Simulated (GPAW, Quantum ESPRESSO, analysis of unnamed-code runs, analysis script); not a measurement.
## MgH2 (P4_2/mnm):V_Mg, transition levels from a 72-atom cell (Quantum ESPRESSO)

Aim: transition levels and formation energies of V_Mg in MgH2 (P4_2/mnm), from a cell of 72 host atoms with 1 Mg taken out.

Program: Quantum ESPRESSO 7.5. Level of theory: Quantum ESPRESSO plane-wave DFT, PBEsol, GBRV 1.5 PBEsol potentials. Results are calculated unless marked as measured.

### 1. The starting structure

The cell holds 71 atoms: 23 Mg and 48 H. Its edges and angles: a = 8.950 Å, b = 8.950 Å, c = 9.023 Å, α = 90.0°, β = 90.0°, γ = 90.0°. It derives from MgH2 (space group P4_2/mnm). Nearest the centre at fractional (0.500, 0.500, 0.667): H15 at 1.93 Å, H70 at 1.93 Å, H48 at 1.95 Å, H28 at 1.95 Å, H54 at 1.95 Å, H34 at 1.95 Å, Mg62 at 3.01 Å, Mg56 at 3.01 Å.

Coordinates:

```
CELL_PARAMETERS angstrom
8.95034 0.00000 0.00000
0.00000 8.95034 0.00000
0.00000 0.00000 9.02282
ATOMIC_POSITIONS crystal
Mg 0.25000 0.25000 0.16667
Mg 0.00000 0.00000 0.00000
H 0.34778 0.34778 0.00000
H 0.40222 0.09778 0.16667
H 0.15222 0.15222 0.00000
H 0.09778 0.40222 0.16667
Mg 0.25000 0.25000 0.50000
Mg 0.00000 0.00000 0.33333
H 0.34778 0.34778 0.33333
H 0.40222 0.09778 0.50000
H 0.15222 0.15222 0.33333
H 0.09778 0.40222 0.50000
Mg 0.25000 0.25000 0.83333
Mg 0.00000 0.00000 0.66667
H 0.34778 0.34778 0.66667
H 0.40222 0.09778 0.83333
H 0.15222 0.15222 0.66667
H 0.09778 0.40222 0.83333
Mg 0.25000 0.75000 0.16667
Mg 0.00000 0.50000 0.00000
H 0.34778 0.84778 0.00000
H 0.40222 0.59778 0.16667
H 0.15222 0.65222 0.00000
H 0.09778 0.90222 0.16667
Mg 0.25000 0.75000 0.50000
Mg 0.00000 0.50000 0.33333
H 0.34778 0.84778 0.33333
H 0.40222 0.59778 0.50000
H 0.15222 0.65222 0.33333
H 0.09778 0.90222 0.50000
Mg 0.25000 0.75000 0.83333
Mg 0.00000 0.50000 0.66667
H 0.34778 0.84778 0.66667
H 0.40222 0.59778 0.83333
H 0.15222 0.65222 0.66667
H 0.09778 0.90222 0.83333
Mg 0.75000 0.25000 0.16667
Mg 0.50000 0.00000 0.00000
H 0.84778 0.34778 0.00000
H 0.90222 0.09778 0.16667
H 0.65222 0.15222 0.00000
H 0.59778 0.40222 0.16667
Mg 0.75000 0.25000 0.50000
Mg 0.50000 0.00000 0.33333
H 0.84778 0.34778 0.33333
H 0.90222 0.09778 0.50000
H 0.65222 0.15222 0.33333
H 0.59778 0.40222 0.50000
Mg 0.75000 0.25000 0.83333
Mg 0.50000 0.00000 0.66667
H 0.84778 0.34778 0.66667
H 0.90222 0.09778 0.83333
H 0.65222 0.15222 0.66667
H 0.59778 0.40222 0.83333
Mg 0.75000 0.75000 0.16667
Mg 0.50000 0.50000 0.00000
H 0.84778 0.84778 0.00000
H 0.90222 0.59778 0.16667
H 0.65222 0.65222 0.00000
H 0.59778 0.90222 0.16667
Mg 0.75000 0.75000 0.50000
Mg 0.50000 0.50000 0.33333
H 0.84778 0.84778 0.33333
H 0.90222 0.59778 0.50000
H 0.65222 0.65222 0.33333
H 0.59778 0.90222 0.50000
Mg 0.75000 0.75000 0.83333
H 0.84778 0.84778 0.66667
H 0.90222 0.59778 0.83333
H 0.65222 0.65222 0.66667
H 0.59778 0.90222 0.83333
```

The host's dielectric constants go in as inputs: (4.17, 4.17, 4.22) along x, y and z for the electrons alone, (12.03, 12.03, 8.56) along x, y and z with the ions, from a response run on this crystal (DFPT, PBEsol, ph.x of Quantum ESPRESSO) at that run's own cell.

The cell's shortest repeat is 9.0 Å.

### 2. Quantum ESPRESSO: the charge states

Each charge needs its own total energy at its own relaxed structure. The first state starts from small random displacements of the atoms near the defect, and the others from the structure of a charge already relaxed. A uniform background keeps charged cells neutral.

Method: Quantum ESPRESSO plane-wave DFT, PBEsol, GBRV 1.5 PBEsol potentials. One state in full; the table below says how the others differ.

Input file pw.in:

```
&CONTROL
  calculation = 'relax'
  prefix = 'pwscf'
  outdir = './tmp'
  pseudo_dir = './pseudo'
  tprnfor = .true.
  disk_io = 'low'
  nstep = 70
  forc_conv_thr = 0.00078
  etot_conv_thr = 0.0001
/
&SYSTEM
  ibrav = 0
  nat = 71
  ntyp = 2
  ecutwfc = 40
  ecutrho = 324
  nbnd = 144
  occupations = 'fixed'
  tot_charge = -2
  nosym = .true.
/
&ELECTRONS
  conv_thr = 7d-08
  electron_maxstep = 100
  mixing_beta = 0.5
/
&IONS
  ion_dynamics = 'bfgs'
/
ATOMIC_SPECIES
Mg    24.3050 mg_pbesol_v1.4.uspp.F.UPF
H      1.0080 h_pbesol_v1.4.uspp.F.UPF
CELL_PARAMETERS angstrom
   8.9503421992    0.0000000000    0.0000000000
   0.0000000000    8.9503421992    0.0000000000
   0.0000000000    0.0000000000    9.0228203409
ATOMIC_POSITIONS crystal
Mg     0.2500000000    0.2500000000    0.1666666667
Mg     0.0000000000    0.0000000000    0.0000000000
[... 12 atom lines left out ...]
H      0.3461339947    0.3493920739    0.6616183869
[... 12 atom lines left out ...]
H      0.4043850393    0.6025218875    0.5019918313
[... 4 atom lines left out ...]
H      0.3502788653    0.8455406143    0.6710971265
H      0.4058093163    0.5938412397    0.8349987918
H      0.1477370760    0.6489024233    0.6669742520
[... 12 atom lines left out ...]
H      0.5947284490    0.4046009721    0.4960033947
[... 2 atom lines left out ...]
H      0.8442418094    0.3454425739    0.6630583436
[... 1 atom line left out ...]
H      0.6577681944    0.1517532296    0.6671243309
H      0.5986124498    0.4017348698    0.8387916646
[... 1 atom line left out ...]
Mg     0.5052310132    0.4993928409    0.0018492900
[... 5 atom lines left out ...]
Mg     0.4944823995    0.4999649173    0.3324671467
[... 7 atom lines left out ...]
H      0.6553524253    0.6522761229    0.6712550791
H      0.5977794516    0.9022205484    0.8333333333
K_POINTS crystal
1
0.25 0.25 0.25 1.0
```

Input file pp_potential.in:

```
&INPUTPP
  prefix = 'pwscf'
  outdir = './tmp'
  filplot = 'potential.dat'
  plot_num = 11
/
&PLOT
  nfile = 1
  filepp(1) = 'potential.dat'
  iflag = 3
  output_format = 6
  fileout = 'potential.cube'
/
```

Command:

```sh
$ OMP_NUM_THREADS=1 mpirun -n 4 pw.x -in pw.in > pw.out
$ OMP_NUM_THREADS=1 mpirun -n 4 pp.x -in pp_potential.in > pp_potential.out
```

Log:

```text
[shortened: banners, details of potentials and solvers, and blank lines are left out]
     bravais-lattice index     =            0
     lattice parameter (alat)  =      16.9137  a.u.
     unit-cell volume          =    4877.7349 (a.u.)^3
     number of atoms/cell      =           71
     number of atomic types    =            2
     number of electrons       =       280.00
     number of Kohn-Sham states=          144
     kinetic-energy cutoff     =      40.0000  Ry
     charge density cutoff     =     324.0000  Ry
     scf convergence threshold =      7.0E-08
     mixing beta               =       0.5000
     number of iterations used =            8  plain     mixing
     energy convergence thresh.=      1.0E-04
     force convergence thresh. =      7.8E-04
     Exchange-correlation= SLA  PW   PSX  PSC
                           (   1   4  10   8   0   0   0)
     nstep                     =           70
     crystal axes: (cart. coord. in units of alat)
               a(1) = (   1.000000   0.000000   0.000000 )
               a(2) = (   0.000000   1.000000   0.000000 )
               a(3) = (   0.000000   0.000000   1.008098 )
     PseudoPot. # 1 for Mg read from file:
     mg_pbesol_v1.4.uspp.F.UPF
     Pseudo is Ultrasoft, Zval = 10.0
[...]
PseudoPot. # 2 for H  read from file:
     h_pbesol_v1.4.uspp.F.UPF
     Pseudo is Ultrasoft, Zval =  1.0
     atomic species   valence    mass     pseudopotential
     Mg               10.00    24.30500     Mg( 1.00)
     H                 1.00     1.00800     H ( 1.00)
     No symmetry found
     site n.     atom                  positions (alat units)
[...]
k = 0.2500 0.2500 0.2480 ( 20853 PWs)   bands (ev):
   -72.2126 -72.1907 -72.1084 -72.0958 -72.0735 -72.0713 -72.0655 -72.0646
[...]
highest occupied, lowest unoccupied level (ev):     2.3688    5.1856
!    total energy              =   -2933.06620829 Ry
     estimated scf accuracy    <       0.00000001 Ry
[...]
convergence has been achieved in   9 iterations
     Forces acting on atoms (cartesian axes, Ry/au):
     atom    1 type  1   force =     0.00455426    0.00632657   -0.00035353
[...]
Total force =     0.148304     Total SCF correction =     0.000276
[...]
number of scf cycles    =   1
     number of bfgs steps    =   0
     energy             new  =   -2933.0662082924 Ry
     new trust radius        =       0.0504228837 bohr
[...]
ATOMIC_POSITIONS (crystal)
Mg               0.2502692649        0.2503740503        0.1666459325
[...]
Self-consistent Calculation
[...]
k = 0.2500 0.2500 0.2480 ( 20853 PWs)   bands (ev):
   -72.0019 -72.0011 -71.9749 -71.9729 -71.9726 -71.9711 -71.9402 -71.9383
[...]
highest occupied, lowest unoccupied level (ev):     1.8036    5.2597
!    total energy              =   -2933.12506525 Ry
[...]
convergence has been achieved in   6 iterations
     Forces acting on atoms (cartesian axes, Ry/au):
     atom    1 type  1   force =     0.00035469    0.00050378    0.00035386
[...]
Total force =     0.003496     Total SCF correction =     0.000018
[...]
bfgs converged in  22 scf cycles and  21 bfgs steps
[...]
End of BFGS Geometry Optimization
     Final energy             =   -2933.1250652503 Ry
[...]
ATOMIC_POSITIONS (crystal)
Mg               0.2481462089        0.2483362470        0.1669620941
[...]
JOB DONE.
```

It took 12 min on 4 MPI ranks of Arm Neoverse V1, shared host; peak memory 2.5 GiB.

The runs, on 4 MPI ranks of Arm Neoverse V1, shared host:

```
charge  moment held (μB)                k-points   occupations        outcome  force calls  largest force component (eV/Å)     time
    −2           no spin  one point at (¼, ¼, ¼)         fixed      converged           22                           0.019   12 min
     0           no spin  one point at (¼, ¼, ¼)         fixed        timeout           33                               -   27 min
    −1                 1  one point at (¼, ¼, ¼)         fixed      converged           18                           0.020   23 min
    +1                 1  one point at (¼, ¼, ¼)         fixed  not converged            -                               -   11 min
    +1                 1  one point at (¼, ¼, ¼)  0.01 eV wide        timeout            8                               -   24 min
     0                 2  one point at (¼, ¼, ¼)         fixed        timeout            -                               -  8.7 min
```

### 3. Corrections and levels

A charged cell interacts with its periodic copies and the background. The energy of a point charge, screened by the host's static dielectric constant, removes the leading part. The potential at far atoms (Gaussian weight of 0.7 Å), less the host's and less the model's, gives a shift, which enters times the charge.

The host is the defect-free supercell at the same k-points; band edges come from the unit cell, dense mesh. Chemical potentials: H (H2 molecule) and Mg (hcp), in the same program.

Quantum ESPRESSO, by state, in eV:

```csv
charge,moment (μB),"energy over the host, electrons at the valence top",point-charge term,shift at far sites,its spread,correction
−2,0,1708.76,0.838,-0.188,0.123,1.215
−1,1,1708.71,0.210,-0.227,0.122,0.437
```

Potentials at atomic sites for charge −2, some of the atoms:

| atom | distance from the model charge, at the starting site (Å) | potential less the host's (eV) | point-charge model (eV) |
| --- | --- | --- | --- |
| H70 | 1.942 | 1.239 | 0.655 |
| H34 | 2.133 | 0.979 | 0.381 |
| Mg67 | 3.406 | -0.222 | 0.045 |
| H33 | 3.464 | -0.288 | 0.090 |
| H9 | 3.614 | -0.320 | -0.067 |
| H64 | 4.011 | -0.415 | -0.017 |
| H18 | 4.020 | -0.411 | -0.018 |
| Mg50 | 4.475 | -0.474 | 0.035 |
| H27 | 4.622 | -0.373 | -0.148 |
| H42 | 4.673 | 0.058 | -0.143 |
| H63 | 5.310 | -0.251 | -0.187 |
| Mg44 | 5.389 | -0.490 | -0.154 |
| Mg55 | 5.520 | -0.433 | -0.200 |
| H6 | 5.836 | -0.503 | -0.204 |
| Mg2 | 7.005 | -0.427 | -0.217 |

Levels between the charges obtained, the lowest state of each, in eV from the valence top:

| level | corrected | uncorrected |
| --- | --- | --- |
| (−1/−2) | 0.829 | 0.051 |

Limit set by the element alone; other compounds of these elements are not counted. Chemical potentials from the elements' reference states: H 0.00 eV, Mg -0.66 eV. Formation energy by charge state (H-rich; gap 3.52 eV):

```csv
charge,at valence top (eV),at conduction bottom (eV),correction included (eV)
−1,6.19,2.66,0.44
−2,7.01,-0.03,1.21
```

(Fermi level (eV), lowest formation energy (eV)): (0.00, 6.19), (0.32, 5.87), (0.64, 5.55), (0.96, 5.10), (1.28, 4.46), (1.60, 3.82), (1.92, 3.17), (2.24, 2.53), (2.56, 1.89), (2.88, 1.25), (3.20, 0.61), (3.52, -0.03)

Limit set by the element alone; other compounds of these elements are not counted. Chemical potentials from the elements' reference states: Mg 0.00 eV, H -0.33 eV. Formation energies (Mg-rich), with the Fermi level at the valence top and at the conduction bottom (gap 3.52 eV):

```csv
charge,at valence top (eV),at conduction bottom (eV),correction included (eV)
−1,6.85,3.33,0.44
−2,7.68,0.63,1.21
```

```
Fermi level (eV)  lowest formation energy (eV)
            0.00                          6.85
            0.32                          6.53
            0.64                          6.21
            0.96                          5.76
            1.28                          5.12
            1.60                          4.48
            1.92                          3.83
            2.24                          3.19
            2.56                          2.55
            2.88                          1.91
            3.20                          1.27
            3.52                          0.63
```

### 4. Outcome

* gap of the host: 3.52 eV
* formation energy at charge minus 1, Fermi level at the valence top, the exchanged atoms from their elements: 6.85 eV
* formation energy at charge minus 2, Fermi level at the valence top, the exchanged atoms from their elements: 7.68 eV

**Reading.** With Quantum ESPRESSO, V_Mg has (−1/−2) at 0.83 eV from the valence top, in doubt (see the remarks), in a gap of 3.52 eV (charges −2 to −1 were run). The largest correction, 1.215 eV at charge −2, is 0.838 eV from the point charge and 0.376 eV from the shift. (−1/−2) stands at 0.83 eV corrected and at 0.05 eV uncorrected; the second value is within 0.25 eV of a band edge or past it. The correction assumes a bound carrier. Runs at charge 0 and +1 gave no result, so steps to that charge are missing. The potential shift scatters over the far sites; times the charge that is up to 0.25 eV, a measure of how far the corrections hold. Under H-rich conditions the lowest formation energy of the charges run is negative for Fermi levels from 3.51 to 3.52 eV. Where the chemical potentials rest on the H2 molecule, as in the limit rich in that element, it is taken at 0 K, with no correction of the binding and no zero-point energy. Limits: one k-point off the zone centre stands for the whole zone; periodic copies of the defect are only 9.0 Å apart; PBEsol makes the gap too small and tends to spread out bound carriers.

[Logs are printed without paths, hosts, clocks, repeated set-up lines and the standing remarks that a program may print on its own settings, such as how far it seeks lower states.]

[Hosts, paths, dates, database ids (printed as entryN), source tags and the programs' standing remarks are cut or masked in the printed files.]

[Where a table of states has a column of steps, it counts the stored structures, which are thinned; the runs took as many ionic steps or more.]

[For some hosts the program warned that the k-mesh of the response run may be too coarse for force constants and the static dielectric constant; such warnings are not shown here.]
